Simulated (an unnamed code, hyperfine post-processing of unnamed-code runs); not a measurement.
# LiVSi2O6: paramagnetic NMR shifts, part 2 of 2

Wanted: contact shifts and dipolar anisotropies of 7Li, 29Si and 17O in paramagnetic LiVSi2O6 at 298 K.

DFT, PBEsol+U, plane-wave PAW, default files, collinear spin, scalar-relativistic.

So far. Step 2 (Saturated spin state): Spin density in the ab plane of the conventional cell at fractional z = 0.250, with atoms of V and Si and Li within 0.2 Å of it.

### Step 3. One ion reversed at a time

Above the ordering point the moments are not free: their couplings set the Weiss constant, which scales every shift. Reversing one ion measures these couplings, and shows at once how much of each shift that ion sends.

Input file input.yaml:

```yaml
crystal:
  lattice:
    - [4.81495, -4.2925, 0.0]
    - [4.81495, 4.2925, 0.0]
    - [-1.7905958711, 0.0, 4.9965433768]
  atoms:
    - { symbol: V, position: [0.9060599261, 0.0939400739, 0.25], spin: -1.5 }
    - { symbol: V, position: [0.0939400739, 0.9060599261, 0.75], spin: 1.5 }
    - { symbol: Si, position: [0.795016374, 0.6121792479, 0.2290614359] }
    - { symbol: Si, position: [0.3878207521, 0.204983626, 0.2709385641] }
    - { symbol: Si, position: [0.204983626, 0.3878207521, 0.7709385641] }
    - { symbol: Si, position: [0.6121792479, 0.795016374, 0.7290614359] }
    - { symbol: O, position: [0.6452861957, 0.6414441588, 0.9400342535] }
    - { symbol: O, position: [0.3585558412, 0.3547138043, 0.5599657465] }
    - { symbol: O, position: [0.3547138043, 0.3585558412, 0.0599657465] }
    - { symbol: O, position: [0.6414441588, 0.6452861957, 0.4400342535] }
    - { symbol: O, position: [0.8920563537, 0.3693563244, 0.1681073588] }
    - { symbol: O, position: [0.6306436756, 0.1079436463, 0.3318926412] }
    - { symbol: O, position: [0.1079436463, 0.6306436756, 0.8318926412] }
    - { symbol: O, position: [0.3693563244, 0.8920563537, 0.6681073588] }
    - { symbol: O, position: [0.2027835657, 0.028122028, 0.1568515499] }
    - { symbol: O, position: [0.971877972, 0.7972164343, 0.3431484501] }
    - { symbol: O, position: [0.7972164343, 0.971877972, 0.8431484501] }
    - { symbol: O, position: [0.028122028, 0.2027835657, 0.6568515499] }
    - { symbol: Li, position: [0.2622633039, 0.7377366961, 0.25] }
    - { symbol: Li, position: [0.7377366961, 0.2622633039, 0.75] }
magnetization:
  spin_polarized: true
kpoints:
  mp_grid: { grid: [4, 4, 4] }
scf:
  lower_state_search: "off"
  occupations: { method: fermi_dirac, width: 0.02 }
hamiltonian:
  xc: pbesol
  hubbard: [{ species: V, l: d, u_eff: 3.25 }]
output:
  efg:
    contact_densities: true
    quadrupole_moments_barn: { V: -0.052, O: -0.02558, Li: -0.0401 }
  forces: false
```

Command:

```console
$ dft run input.yaml --threads 4 --pin off --max-ram 16384MiB --backend cpu --events-out ev --progress --plain --runs-dir out
```

The program printed:

```text
[a pick of lines, long numbers rounded; other set-up, energy and force rows are left out]
[...]
atom   1  V  V_zz =    -8.226181   η = 0.0911   by run symmetry: allowed   C_q = +10.3432 MHz
[...]
atom   2  V  V_zz =    -8.226181   η = 0.0911   by run symmetry: allowed   C_q = +10.3432 MHz
[...]
atom   3  Si V_zz =    -2.322089   η = 0.2310   by run symmetry: allowed
[...]
atom   4  Si V_zz =    -2.322089   η = 0.2310   by run symmetry: allowed
[...]
atom   5  Si V_zz =    -2.322089   η = 0.2310   by run symmetry: allowed
[...]
atom   6  Si V_zz =    -2.322089   η = 0.2310   by run symmetry: allowed
[...]
atom   7  O  V_zz =    +8.470332   η = 0.1668   by run symmetry: allowed   C_q = -5.2391 MHz
[...]
atom   8  O  V_zz =    +8.470332   η = 0.1668   by run symmetry: allowed   C_q = -5.2391 MHz
[...]
atom   9  O  V_zz =    +8.470332   η = 0.1668   by run symmetry: allowed   C_q = -5.2391 MHz
[...]
atom  10  O  V_zz =    +8.470332   η = 0.1668   by run symmetry: allowed   C_q = -5.2391 MHz
[...]
atom  11  O  V_zz =    +6.008935   η = 0.2389   by run symmetry: allowed   C_q = -3.7167 MHz
[...]
atom  12  O  V_zz =    +6.008935   η = 0.2389   by run symmetry: allowed   C_q = -3.7167 MHz
[...]
atom  13  O  V_zz =    +6.008935   η = 0.2389   by run symmetry: allowed   C_q = -3.7167 MHz
[...]
atom  14  O  V_zz =    +6.008935   η = 0.2389   by run symmetry: allowed   C_q = -3.7167 MHz
[...]
atom  15  O  V_zz =    +4.919023   η = 0.8256   by run symmetry: allowed   C_q = -3.0425 MHz
[...]
atom  16  O  V_zz =    +4.919023   η = 0.8256   by run symmetry: allowed   C_q = -3.0425 MHz
[...]
atom  17  O  V_zz =    +4.919023   η = 0.8256   by run symmetry: allowed   C_q = -3.0425 MHz
[...]
atom  18  O  V_zz =    +4.919023   η = 0.8256   by run symmetry: allowed   C_q = -3.0425 MHz
[...]
atom  19  Li V_zz =    -0.080521   η = 0.6657   by run symmetry: allowed   C_q = +0.0781 MHz
[...]
atom  20  Li V_zz =    -0.080521   η = 0.6657   by run symmetry: allowed   C_q = +0.0781 MHz
[...]
Occupation matrices written to <dir>
```

Run time: 19 s. Hardware: 4 threads of Intel Xeon 6975P-C (Granite Rapids), shared host; peak memory 1.3 GiB.

The parallel state has -15410.5617 eV at zero smearing. Each flip reverses one ion with all its periodic images. It gives an energy and, by half the change of the contact field, the share of that set of ions in each shift at 298 K (ppm; atoms of one site can get unlike shares):

| atom reversed | energy (eV) | change (meV) | Li | Si | O(1) | O(2) | O(3) |
| --- | --- | --- | --- | --- | --- | --- | --- |
| V1 | -15410.5913 | -29.6 | -13 / 336 | 1030 / 1500 | -4.0 / 142 | -3450 / 282 | -1810 / -1490 |

In mean-field theory Θ = ΔE (S + 1) / (6 S k_B): Θ = -114 K. Couplings between an ion and its own images are missing, but in this cell they lie beyond the nearest magnetic neighbours. Θ = 0 is used for the shifts.

### Step 4. The ladder of functionals

Spin transfer to the ligands hangs on how far the functional delocalises the open shell, so other levels show how much the fields depend on it.

Contact fields (T) with all moments parallel; times on 4 threads of Intel Xeon 6975P-C (Granite Rapids), shared host.

| level | moment (μB) | time | Li | Si | O(1) | O(2) | O(3) |
| --- | --- | --- | --- | --- | --- | --- | --- |
| PBEsol +U V 3.25 eV | 4.00 | 18 s | 0.107 | 0.843 | 0.0459 | -1.06 | -1.10 |
| PBEsol +U V 2 eV | 4.00 | 14 s | 0.112 | 0.958 | 0.0612 | -0.968 | -1.00 |
| LDA +U V 3.25 eV | 4.00 | 13 s | 0.114 | 0.820 | 0.0413 | -1.19 | -1.32 |

### Step 5. Shifts at temperature

The shift is δ = B · g μB (S + 1) / (3 k_B (T − Θ)) with g = 2; at 298 K and Θ = 0 K one tesla gives 3005 ppm. The anisotropy is a sum over point dipoles on the V ions, scaled alike; on atoms bound to V, spin in their own p shell adds an anisotropy that this leaves out.

| site | nucleus | δ_iso (ppm) | with the calculated Θ | reduced anisotropy (ppm) | asymmetry |
| --- | --- | --- | --- | --- | --- |
| Li | 7Li | 323 | 233 | -462 | 0.10 |
| Si | 29Si | 2530 | 1830 | 512 | 0.45 |
| O(1) | 17O | 138 | 100 | -231 | 0.70 |
| O(2) | 17O | -3170 | -2290 | 1660 | 0.22 |
| O(3) | 17O | -3300 | -2390 | -1320 | 0.45 |

The reduced anisotropy is δ_zz − δ_iso, with zz the principal value farthest from δ_iso. The Weiss constant adds its own doubt: exchange couplings from semilocal functionals with a U can miss even their sign, and a Θ lower by 100 K would lower every shift by 25 %.

7Li MAS at 9.4 T (155.6 MHz), 40 kHz, 298 K; contact and dipolar shift alone, no orbital or quadrupolar part; lines under 1.5 % of the strongest are left out. Lines of the NMR spectrum (strongest = 100):

| position (ppm) | label | intensity |
| --- | --- | --- |
| -191.6 | Li -2 | 8.1 |
| 65.5 | Li -1 | 18 |
| 322.7 | Li centre | 100 |
| 579.8 | Li +1 | 32 |
| 836.9 | Li +2 | 2.4 |

29Si MAS at 9.4 T (79.6 MHz), 40 kHz, 298 K; contact and dipolar shift alone, no orbital or quadrupolar part; lines under 1.5 % of the strongest are left out. Lines of the NMR spectrum (strongest = 100):

| position (ppm) | label | intensity |
| --- | --- | --- |
| 2032.1 | Si -1 | 8.6 |
| 2534.7 | Si centre | 100 |
| 3037.4 | Si +1 | 6.9 |
| 3540.1 | Si +2 | 1.6 |

### Step 6. Outcome

| Item | Value |
| --- | --- |
| spin of V | 1.00 |
| Weiss constant, mean field (rough, not used) | -114 K |
| 7Li contact shift at 298 K, Θ = 0 K | 323 ppm |
| 29Si contact shift at 298 K, Θ = 0 K | 2530 ppm |
| 17O contact shift at 298 K, Θ = 0 K | 138, -3170, -3300 ppm |

In words: At 298 K the V moments shift 7Li on Li by 323 ppm, 29Si on Si by 2530 ppm, 17O on O(1) by 138 ppm, 17O on O(2) by -3170 ppm and 17O on O(3) by -3300 ppm, scaled with a pure Curie law. No measured Weiss constant is at hand, and the one from single flips is too rough to scale with, so the shifts are given for a pure Curie law; each 30 K of Θ would move them by about 10 %. The calculated Θ of -114 K would multiply them by 0.72. Over the levels shown that keep the moment, the field at Li runs from 0.107 T (PBEsol +U V 3.25 eV) to 0.114 T (LDA +U V 3.25 eV). 1 further run of this session (trial settings, or flips that did not finish) is not shown. All this holds only well above the ordering temperature and the strongest exchange, neither of which is computed. The orbital (chemical) shift and the pseudocontact shift from g anisotropy are not included. The moment is taken as spin only; V in this state can carry an orbital part, which tends to lower the real effective moment. For anions bound to the magnetic ion the point-dipole anisotropy lacks the spin in their own p orbitals, and their lines are broad and relax fast. On O(1) total and valence fields differ by over a quarter of the total (by up to 0.29 times the total); that core part hangs on the functional and on the program's treatment of the cores, and where it exceeds the total neither size nor sign of the shift is settled. The dipole sum is for a spherical crystallite; bulk susceptibility, which broadens real lines, and quadrupolar couplings are left out.

[Logs are printed without paths, hosts, clocks, repeated set-up lines and the standing remarks that a program may print on its own settings, such as how far it seeks lower states.]

[Hosts, paths, dates, database ids (printed as entryN), source tags and the programs' standing remarks are cut or masked in the printed files.]
